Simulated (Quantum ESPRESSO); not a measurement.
**Angle-resolved view of the (100) face of fcc Cu (8-atom slab)**

Wanted: the bands by layer, the work function or ionisation potential, and valence spectra of the (100) face of fcc Cu (8-atom slab).

From the literature, measured:
- Work function, clean Cu(100) surface: 4.65 eV (UPS (He I) secondary electron cut-off, normal emission; single crystal cleaned by Ar+ bombardment and annealing in UHV). “Self-assembly of the chiral donor-acceptor molecule DCzDCN on Cu(100)”, 2023, arxiv:2310.19534.
- Work function, bare Cu(100) surface: 4.73 eV (clean single crystal surface, literature value; cited literature value, quoted in passing; measurement method and temperature not given). Quoted in “Contrasting Mechanisms for Photodissociation of Methyl Halides Adsorbed on Thin Films of C6H6 and C6F6”, 2021, arxiv:2101.10381.

Method: DFT, PBEsol, plane waves, ultrasoft GBRV pseudopotentials, scalar-relativistic, in Quantum ESPRESSO 7.5.

Report form: the programs' logs are mostly left out.

### Step 1. The starting structure

The cell holds 8 atoms: 8 Cu. Cell: a = 2.556 Å, b = 2.556 Å, c = 26.652 Å, α = 90.0°, β = 90.0°, γ = 90.0°. It derives from Cu. How the cell was made: stoichiometric; both faces alike; layers: 8. Regions: L1, 1 atom (1 Cu); L2, 1 atom (1 Cu); L3, 1 atom (1 Cu); mid, 2 atoms (2 Cu); rest, 3 atoms (3 Cu). Vacuum lies along c.

Coordinates:

```cif
data_structure
_symmetry_space_group_name_H-M 'P 1'
_symmetry_Int_Tables_number 1
_cell_length_a 2.5562
_cell_length_b 2.5562
_cell_length_c 26.6525
_cell_angle_alpha 90.000
_cell_angle_beta 90.000
_cell_angle_gamma 90.000
_cell_volume 174.15
loop_
_atom_site_label
_atom_site_type_symbol
_atom_site_fract_x
_atom_site_fract_y
_atom_site_fract_z
_atom_site_occupancy
Cu1 Cu 0.00000 0.00000 0.73736 1
Cu2 Cu 0.50000 0.50000 0.66954 1
Cu3 Cu 0.00000 0.00000 0.60173 1
Cu4 Cu 0.50000 0.50000 0.53391 1
Cu5 Cu 0.00000 0.00000 0.46609 1
Cu6 Cu 0.50000 0.50000 0.39827 1
Cu7 Cu 0.00000 0.00000 0.33046 1
Cu8 Cu 0.50000 0.50000 0.26264 1
```

### Step 2. Relaxing the atoms

The cut or typed positions aren't at rest, and spectra shift with geometry, so the relaxation comes first. 2 atoms are held to stand for the bulk.

Input file relax.in:

```
&control
  calculation = 'relax'
  prefix = 'pes'
  outdir = './tmp'
  pseudo_dir = './pp'
  tprnfor = .true.
  nstep = 45
  forc_conv_thr = 0.00117
/
&system
  ibrav = 0
  nat = 8
  ntyp = 1
  ecutwfc = 40.0
  ecutrho = 200.0
  occupations = 'smearing'
  nbnd = 84
  smearing = 'fd'
  degauss = 0.00367
/
&electrons
  conv_thr = 4.8e-08
  mixing_beta = 0.3
  electron_maxstep = 120
  mixing_mode = 'local-TF'
/
&ions
/
ATOMIC_SPECIES
Cu 63.5460 cu_pbesol_v1.2.uspp.F.UPF
CELL_PARAMETERS angstrom
 2.556191014 0.000000000 0.000000000
 0.000000000 2.556191014 0.000000000
 0.000000000 0.000000000 26.652500000
ATOMIC_POSITIONS crystal
Cu 0.000000000 0.000000000 0.737360473
Cu 0.500000000 0.500000000 0.669543195
Cu 0.000000000 0.000000000 0.601725917
Cu 0.500000000 0.500000000 0.533908639 0 0 0
Cu 0.000000000 0.000000000 0.466091361 0 0 0
Cu 0.500000000 0.500000000 0.398274083
Cu 0.000000000 0.000000000 0.330456805
Cu 0.500000000 0.500000000 0.262639527
K_POINTS automatic
12 12 1 0 0 0
```

On the command line:

```
$ OMP_NUM_THREADS=1 mpirun -n 4 pw.x -nk 4 -in relax.in > relax.out
```

Elapsed: 22 min, on 4 MPI ranks of Intel Xeon Platinum 8488C (Sapphire Rapids), shared host.

Relaxation path:

| step | energy less that of the first step (eV) | largest force (eV/Å) |
| --- | --- | --- |
| 1 | 0.0000 | 0.4156 |
| 2 | -0.0089 | 0.3697 |
| 3 | -0.0168 | 0.3429 |
| 4 | -0.0263 | 0.2756 |
| 5 | -0.0356 | 0.1775 |
| 6 | -0.0409 | 0.2280 |
| 7 | -0.0429 | 0.2259 |
| 8 | -0.0450 | 0.2159 |
| 9 | -0.0485 | 0.1916 |
| 10 | -0.0533 | 0.1515 |
| 11 | -0.0586 | 0.1288 |
| 12 | -0.0636 | 0.1927 |
| 13 | -0.0667 | 0.2182 |
| 14 | -0.0700 | 0.2072 |
| 15 | -0.0732 | 0.1804 |
| 16 | -0.0751 | 0.2318 |
| 17 | -0.0754 | 0.2317 |

The atoms that moved most (Å):

| atom | dx | dy | dz | length |
| --- | --- | --- | --- | --- |
| Cu8 | 0.000 | 0.000 | 0.224 | 0.224 |
| Cu1 | 0.000 | 0.000 | -0.224 | 0.224 |
| Cu7 | 0.000 | 0.000 | 0.112 | 0.112 |
| Cu2 | 0.000 | 0.000 | -0.112 | 0.112 |
| Cu6 | 0.000 | 0.000 | 0.063 | 0.063 |
| Cu3 | 0.000 | 0.000 | -0.063 | 0.063 |

This step gave:

* free energy: -43918.7983 eV
* Fermi energy: 6.522 eV

The relaxation ends 9.4 meV an atom lower, with a reported largest force of 0.23 eV/Å.

### Step 3. Self-consistent run

The self-consistent run comes first.

Input file scf.in:

```
&control
  calculation = 'scf'
  prefix = 'pes'
  outdir = './tmp'
  pseudo_dir = './pp'
  tprnfor = .true.
/
&system
  ibrav = 0
  nat = 8
  ntyp = 1
  ecutwfc = 40.0
  ecutrho = 200.0
  occupations = 'smearing'
  nbnd = 84
  smearing = 'fd'
  degauss = 0.00367
/
&electrons
  conv_thr = 4.8e-08
  mixing_beta = 0.3
  electron_maxstep = 120
  mixing_mode = 'local-TF'
/
ATOMIC_SPECIES
Cu 63.5460 cu_pbesol_v1.2.uspp.F.UPF
CELL_PARAMETERS angstrom
 2.556191030 0.000000000 0.000000000
 0.000000000 2.556191030 0.000000000
 0.000000000 0.000000000 26.652499020
ATOMIC_POSITIONS crystal
Cu 0.000000000 0.000000000 0.728956730
Cu 0.500000000 0.500000000 0.665337810
Cu 0.000000000 0.000000000 0.599375580
Cu 0.500000000 0.500000000 0.533908640
Cu 0.000000000 0.000000000 0.466091360
Cu 0.500000000 0.500000000 0.400624420
Cu 0.000000000 0.000000000 0.334662190
Cu 0.500000000 0.500000000 0.271043270
K_POINTS automatic
14 14 1 0 0 0
```

On the command line:

```
$ OMP_NUM_THREADS=1 mpirun -n 4 pw.x -nk 4 -in scf.in > scf.out
```

Run time: 1.7 min. Hardware: 4 MPI ranks; 6.9 min of CPU time.

This step gave:

| Quantity | Value |
| --- | --- |
| free energy | -43918.8334 eV |
| Fermi energy | 6.529 eV |

### Step 4. Planar potential and vacuum level

pp.x writes the bare plus Hartree potential and average.x takes its planar mean, whose flat part in the vacuum is the vacuum level.

Input file pp.in:

```
&inputpp
  prefix = 'pes'
  outdir = './tmp'
  filplot = 'v.dat'
  plot_num = 11
/
```

Input file average.in:

```
1
v.dat
1.0
400
3
3.779
```

On the command line:

```
$ OMP_NUM_THREADS=1 pp.x -in pp.in > pp.out
$ OMP_NUM_THREADS=1 average.x < average.in > average.out
```

Wall time 3.3 s (1 MPI rank).

Numbers from this step:

| Item | Value |
| --- | --- |
| work function, upper face | 4.648 eV |
| work function, lower face | 4.648 eV |

The planar mean, electrostatic potential oscillates, so the rows of the table below give means over windows of 1.73 Å about each position, cut where the curve ends. Its maxima inside the range that stand out by 2 % of the span (Å: eV): 8.1: -2.42, 9.8: -1.94, 11.5: -2.05, 13.3: -1.45, 15.1: -2.05, 16.9: -1.94, 18.6: -2.42. Its minima: 7.2: -20.2, 8.9: -20.6, 10.7: -20.5, 12.4: -20.4, 14.3: -20.4, 16.0: -20.5, 17.7: -20.6, 19.5: -20.2.

From the Fermi level. Planar mean, electrostatic potential against z; means over each step:

z (Å), planar mean, electrostatic potential (eV) and a bar from the least value:
```
     0.86        4.6 ##############################
     2.59        4.6 ##############################
     4.32        4.6 ##############################
     6.05        0.7 ######################
     7.78      -10.7 
     9.51      -10.2 #
    11.24      -10.3 #
    12.97       -9.8 ##
    14.70      -10.3 #
    16.43      -10.3 #
    18.16      -10.7 
    19.89       -8.0 #####
    21.62        4.4 #############################
    23.35        4.6 ##############################
    25.08        4.6 ##############################
```

### Step 5. Projected DOS and spectra

projwfc.x splits the states by atom and shell, which the spectra need, since each shell has its own cross section.

Input file projwfc.in:

```
&projwfc
  prefix = 'pes'
  outdir = './tmp'
  filpdos = 'pes'
  ngauss = 0
  degauss = 0.01102
  DeltaE = 0.05
  Emin = -23.47
  Emax = 18.53
/
```

On the command line:

```
$ OMP_NUM_THREADS=1 mpirun -n 4 projwfc.x -in projwfc.in > projwfc.out
```

The job ended after 3.5 s (4 MPI ranks; 14 s of CPU time).

This step gave:

```
zero of energy                                 : Fermi level
share of occupied states in no projected shell : 0.0074 of the occupied states in the window
DOS at the Fermi level                         : 2.272 states/eV/cell
```

The DOS has structure finer than the step of the table below, so its rows give means over 1 eV, whole bins alone (the curve runs from -11.3 to 4.23 eV). Peaks (eV: height): total -1.7: 36.3; Cu 3d -1.7: 35.4; Cu 4p -4.3: 1.88, -3.2: 1.97, 1.5: 1.75, 2.6: 1.75; Cu 4s -7.6: 0.542, -6.3: 0.679, -5.0: 1.35, 3.6: 0.773.

Table of DOS by E, zero at the Fermi level; means over each step; values in states/eV/cell:

| E (eV) | total | Cu 3d | Cu 4p | Cu 4s |
| --- | --- | --- | --- | --- |
| -10 | 0.00970 | 0 | 9.3e-4 | 0.00875 |
| -9 | 0.372 | 0.00117 | 0.0982 | 0.273 |
| -8 | 0.761 | 0.0132 | 0.323 | 0.425 |
| -7 | 1.13 | 0.0684 | 0.549 | 0.507 |
| -6 | 1.90 | 0.378 | 0.844 | 0.668 |
| -5 | 6.42 | 3.97 | 1.26 | 1.12 |
| -4 | 15.8 | 13.5 | 1.64 | 0.459 |
| -3 | 23.9 | 22.0 | 1.51 | 0.132 |
| -2 | 29.7 | 28.6 | 0.800 | 0.152 |
| -1 | 6.53 | 5.65 | 0.659 | 0.198 |
| 0 | 2.57 | 1.19 | 1.10 | 0.265 |
| 1 | 2.37 | 0.761 | 1.35 | 0.253 |
| 2 | 2.06 | 0.477 | 1.38 | 0.183 |
| 3 | 1.82 | 0.350 | 1.21 | 0.241 |

This run's widths, added to any smearing of the DOS itself: Gaussian 0.6 eV, Lorentzian 0.1 eV plus 0.08 an eV of depth. Intensity against binding energy, zero at the Fermi level; values in % of the maximum within 13 eV:

| binding energy (eV) | 21.2 eV | 40.8 eV | 1486.7 eV | 5950 eV | 8047.8 eV |
| --- | --- | --- | --- | --- | --- |
| -1 | 1.18 | 1.12 | 1.21 | 1.38 | 1.49 |
| 0 | 5.20 | 4.72 | 5.48 | 7.91 | 9.66 |
| 1 | 27.0 | 27.4 | 27.0 | 29.8 | 31.9 |
| 2 | 99.2 | 98.8 | 99.3 | 99.4 | 99.4 |
| 3 | 75.8 | 67.2 | 78.8 | 81.0 | 81.9 |
| 4 | 45.1 | 37.6 | 48.0 | 55.3 | 60.4 |
| 5 | 16.6 | 13.0 | 18.9 | 33.1 | 43.9 |
| 6 | 3.96 | 3.09 | 4.98 | 14.6 | 22.0 |
| 7 | 1.58 | 1.24 | 2.26 | 9.49 | 15.1 |
| 8 | 0.848 | 0.673 | 1.35 | 6.88 | 11.2 |
| 9 | 0.513 | 0.421 | 0.824 | 4.26 | 6.96 |
| 10 | 0.334 | 0.285 | 0.431 | 1.42 | 2.19 |
| 11 | 0.244 | 0.212 | 0.283 | 0.640 | 0.918 |

Maxima picked by a test of local sharpness, so broad peaks and shoulders can be missing; peaks within 0.45 eV of a curve's cut are left out. Valence peaks, by row:

| photon energy (eV) | binding energy (eV) | height (% of the maximum within 13 eV) | main shell | its share (%) |
| --- | --- | --- | --- | --- |
| 21.2 | 1.899 | 100 | Cu 3d | 99.74 |
| 40.8 | 1.899 | 100 | Cu 3d | 99.94 |
| 1487 | 1.899 | 100 | Cu 3d | 99.53 |
| 5950 | 1.899 | 100 | Cu 3d | 96.36 |
| 8048 | 1.899 | 100 | Cu 3d | 94.1 |

Shapes are the site's partial DOS without matrix elements, which overweights lines from ligand s bands. The intensity, Cu L-alpha by emission energy less the core level's binding energy, zero at the Fermi level; read off at these points:

| emission energy less the core level's binding energy (eV) | intensity, Cu L-alpha (% of the unpolarised maximum) |
| --- | --- |
| -11.25 | 0.638 |
| -11.00 | 0.680 |
| -10.75 | 0.727 |
| -10.50 | 0.779 |
| -10.25 | 0.837 |
| -10.00 | 0.902 |
| -9.75 | 0.976 |
| -9.50 | 1.06 |
| -9.25 | 1.15 |
| -9.00 | 1.27 |
| -8.75 | 1.39 |
| -8.50 | 1.54 |
| -8.25 | 1.72 |
| -8.00 | 1.94 |
| -7.75 | 2.19 |
| -7.50 | 2.51 |
| -7.25 | 2.90 |
| -7.00 | 3.40 |
| -6.75 | 4.03 |
| -6.50 | 4.86 |
| -6.25 | 5.97 |
| -6.00 | 7.51 |
| -5.75 | 9.69 |
| -5.50 | 12.8 |
| -5.25 | 17.2 |
| -5.00 | 23.1 |
| -4.75 | 30.3 |
| -4.50 | 38.6 |
| -4.25 | 46.8 |
| -4.00 | 53.7 |
| -3.75 | 60.7 |
| -3.50 | 68.9 |
| -3.25 | 77.7 |
| -3.00 | 84.9 |
| -2.75 | 89.6 |
| -2.50 | 93.7 |
| -2.25 | 97.6 |
| -2.00 | 99.9 |
| -1.75 | 96.7 |
| -1.50 | 80.5 |
| -1.25 | 55.3 |
| -1.00 | 35.6 |
| -0.75 | 24.1 |
| -0.50 | 17.7 |
| -0.25 | 13.7 |
| 0.00 | 10.0 |
| 0.25 | 7.21 |
| 0.50 | 5.51 |
| 0.75 | 4.44 |
| 1.00 | 3.69 |
| 1.25 | 3.14 |

Shapes are the site's partial DOS without matrix elements, which overweights lines from ligand s bands. Emission peaks, by row:

| line | energy (eV) | height (%) |
| --- | --- | --- |
| Cu L-alpha | -1.949 | 100 |

The spectra weight each projected shell by its atomic cross section (Dirac–Hartree–Slater) and angular factor, for unpolarised light with the analyser at 54.7° from the beam. Broadening, on top of any smearing of the DOS itself: a Gaussian of 0.6 eV and a Lorentzian of 0.1 eV plus 0.08 times the binding energy (full widths), Fermi edge at 20 K. Each atom is damped by exp[−depth/(λ cos θ)], θ = 60° from the normal, λ from the universal curve. Curves are cut 10 eV under the photon energy, above any shell that the free atom's threshold puts out of reach, or at the lower edge of the window: 11.2 eV at 21.2 eV, 11.3 eV at 40.8 eV, 11.3 eV at 1486.7 eV, 11.3 eV at 5950 eV and 11.3 eV at 8047.8 eV. Dipole terms alone, which is rough above 3 keV; no background, satellites or final-state effects.

How the area divides among the shells (%):

| shell | 21.2 eV | 40.8 eV | 1486.7 eV | 5950 eV | 8047.8 eV |
| --- | --- | --- | --- | --- | --- |
| Cu 4s | 0.2 | 0.2 | 1.9 | 17.7 | 27.3 |
| Cu 4p | 0.8 | 0.1 | 0.8 | 2.9 | 3.5 |
| Cu 3d | 99.0 | 99.7 | 97.3 | 79.4 | 69.2 |

At the Fermi level the DOS is 2.27 states/eV a cell, and on the broadened curves Cu 3d holds 45 % of the total there.

[end of part 1 of 2]

[Logs are printed without paths, hosts, clocks, repeated set-up lines and the standing remarks that a program may print on its own settings, such as how far it seeks lower states.]

[Hosts, paths, dates, database ids (printed as entryN), source tags and the programs' standing remarks are cut or masked in the printed files.]

[Maps of the electrostatic potential energy from the unnamed code leave out the sawtooth potential of an applied field or a dipole correction, so their vacuum need not be flat; work functions include it.]
